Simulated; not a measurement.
# AlRu (Pm-3m): energy less the reference against volume, fitted and tested on a withheld row

System: AlRu (Pm-3m), 1 Al and 1 Ru in the cell. From the study “Phonons of AlRu (Pm-3m) against volume”.

Method: DFT PBEsol, scalar-relativistic, plane waves, PAW; PAW set soft_1. Settings shared by all rows: cutoff 420 eV. The runs are without spin polarisation, although the cell has an odd electron count. The PAW files were made for PBE; the program adapts parts of them to the functional of the run, but their partial waves stay those of PBE, an approximation that was not tested in this session. Only the zone centre was solved, so an instability at another wavevector cannot show here.

Each row is one cell with its response, relaxed at fixed volume as far as symmetry leaves anything free; energies are extrapolated to zero smearing, and E0 is that at rest; shape and atoms are relaxed in each cell where symmetry leaves them free; all runs use 16×16×16 k points and Methfessel-Paxton smearing of 0.2 eV.

The table, with one value held back:

```tsv
volume (Å³/atom)	energy less the reference (meV/atom)
11.861	109.0
12.124	67.1
12.388	36.3
12.652	15.5
12.915	3.7
13.047	0.9
13.179	0.0
13.442	3.5
13.706	?
13.969	29.3
```

Q: Fit the rows given and predict the energy less the reference at volume = 13.706 Å³/atom.

**Law.** Energy against volume follows the Birch–Murnaghan form, which is a polynomial in the Eulerian strain: third order, a cubic in t = (V/13.047)^(−2/3) − 1. In symbols, E = c0 + c1 t + c2 t² + c3 t³, with energy less the reference in meV/atom.

**Fit.** Least squares on 9 rows gives c0 = 0.90462, c1 = 274.274, c2 = 20679.3 and c3 = 3957.65.

```tsv
volume (Å³/atom)	t	computed	fit	computed − fit
11.861	0.065597	109.0	108.99	0.01
12.124	0.05013	67.1	67.12	-0.02
12.388	0.035157	36.3	36.28	0.02
12.652	0.020707	15.5	15.49	0.01
12.915	0.0068022	3.7	3.73	-0.03
13.047	0	0.9	0.90	0.00
13.179	-0.0066885	0.0	-0.01	0.01
13.442	-0.019688	3.5	3.49	0.01
13.969	-0.044501	29.3	29.30	0.00
```

The slope vanishes at t = -0.006644, so the minimum lies at V = 13.047 × (1 + t)^(−3/2) = 13.18 Å³/atom. There B = V d²E/dV² = (4/9)(1 + t)² (d²E/dt²) / V = 220 GPa.

**Prediction.** At volume = 13.706 Å³/atom, t = -0.032317, so the law predicts 13.50 meV/atom. The computed value is 13.5 meV/atom, within one unit of its last digit of the prediction. The row lies between fitted rows, so this is an interpolation. The miss is of the size of the rounding of the printed values.

Measured cost of this study's runs, whether or not they are used above (PBEsol, AlRu, 2 atoms, cutoff 420 eV), all on 4 threads of Arm Neoverse V2, shared host:

| run | k-mesh | runs | wall time |
| --- | --- | --- | --- |
| cell relaxation | 14×14×14 | 1 | 2.5 s |
| cell relaxation | 16×16×16 | 1 | 2.8 s |
| DFPT phonons | 16×16×16 | 10 | 6.9 to 9 s each |
| SCF | 16×16×16 | 9 | 0.75 to 0.92 s each |

[Logs are printed without paths, hosts, clocks, repeated set-up lines and the standing remarks that a program may print on its own settings, such as how far it seeks lower states.]

[Hosts, paths, dates, database ids (printed as entryN), source tags and the programs' standing remarks are cut or masked in the printed files.]
